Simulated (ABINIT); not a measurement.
LiCl (Fm-3m), treated twice.

The structure is cubic, space group Fm-3m (No. 225). The conventional cell has a = 5.143 Å, b = 5.143 Å, c = 5.143 Å, α = 90.00°, β = 90.00°, γ = 90.00°. Nearest to Li lie 6 Cl at 2.57 Å. Nearest to Cl lie 6 Li at 2.57 Å. Farther neighbours and most contacts between anions are not listed.

```cif
data_structure
_symmetry_space_group_name_H-M 'P 1'
_symmetry_Int_Tables_number 1
_cell_length_a 3.6367
_cell_length_b 3.6367
_cell_length_c 3.6367
_cell_angle_alpha 60.000
_cell_angle_beta 60.000
_cell_angle_gamma 60.000
_cell_volume 34.01
loop_
_atom_site_label
_atom_site_type_symbol
_atom_site_fract_x
_atom_site_fract_y
_atom_site_fract_z
_atom_site_occupancy
Li1 Li 0.00000 0.00000 0.00000 1
Cl2 Cl 0.50000 0.50000 0.50000 1
```

The cell and positions come from the Crystallography Open Database and are kept as given unless a step says otherwise.

The first (ABINIT, G0W0 on PBE, norm-conserving files, 4×4×4 mesh, 256 bands, screening to 261.2 eV, Godby-Needs plasmon pole) moved the gap on the mesh from 6.28 eV to 9.02 eV.

Question: What gap does the second give (ABINIT, evGW on PBE, norm-conserving files, 4×4×4 mesh, 256 bands, screening to 261.2 eV, Godby-Needs plasmon pole, carried to self-consistency)?

10.16 eV, that is +1.14 eV from the first. Updating W too weakens the screening and widens the gap further.

The 4×4×4 mesh is coarse for this cell, which bears on the long-range parts of exchange and screening.

In the updated screening the q = 0 part is built from Kohn-Sham bands under a rigid shift, the other q from the quasiparticle levels.

Measured cost of this study's runs, whether or not they are used above (ABINIT, PBE, LiCl, 2 atoms, cutoff 33 Ha), all on 4 MPI ranks of Intel Xeon Platinum 8259CL at 2.50GHz (Skylake/Cascade Lake), shared host:

| run | k-mesh | bands | screening cutoff | frequencies | runs | wall time |
| --- | --- | --- | --- | --- | --- | --- |
| SCF | 8×8×8 | – | – | – | 1 | 15 s |
| states at fixed density | 4×4×4 | 264 | – | – | 1 | 28 s |
| screening | 4×4×4 | 256 | 9.6 Ha | plasmon pole | 1 | 87 s |
| G0W0 self-energy | 4×4×4 | 256 | 9.6 Ha | plasmon pole | 1 | 49 s |
| screening, one cycle | 4×4×4 | 256 | 9.6 Ha | plasmon pole | 6 | 7.6 to 85 s each |
| evGW self-energy, one cycle | 4×4×4 | 256 | 9.6 Ha | plasmon pole | 3 | 15 to 17 min each |

Each time is that of one step. Some steps read the files of earlier runs, which need not all be listed here.

[Paths, hosts, dates, memory and timing lines, banners, echoed tables and standing remarks are left out of the program output.]

[Logs are printed without paths, hosts, clocks, repeated set-up lines and the standing remarks that a program may print on its own settings, such as how far it seeks lower states.]

[Runs of the session that timed out or met a known fault of the program may be left out.]

[Hosts, paths, dates, database ids (printed as entryN), source tags and the programs' standing remarks are cut or masked in the printed files.]

[G0W0 gaps are taken among the corrected bands and points alone; a level outside them can change the order at an edge.]

[Where the unnamed code stands beside ABINIT at settings called matched, ABINIT's density can come from a denser mesh and the files from another edition; pairs whose starting gaps differed by over 0.03 eV were left out, so agreement reads better than it is.]
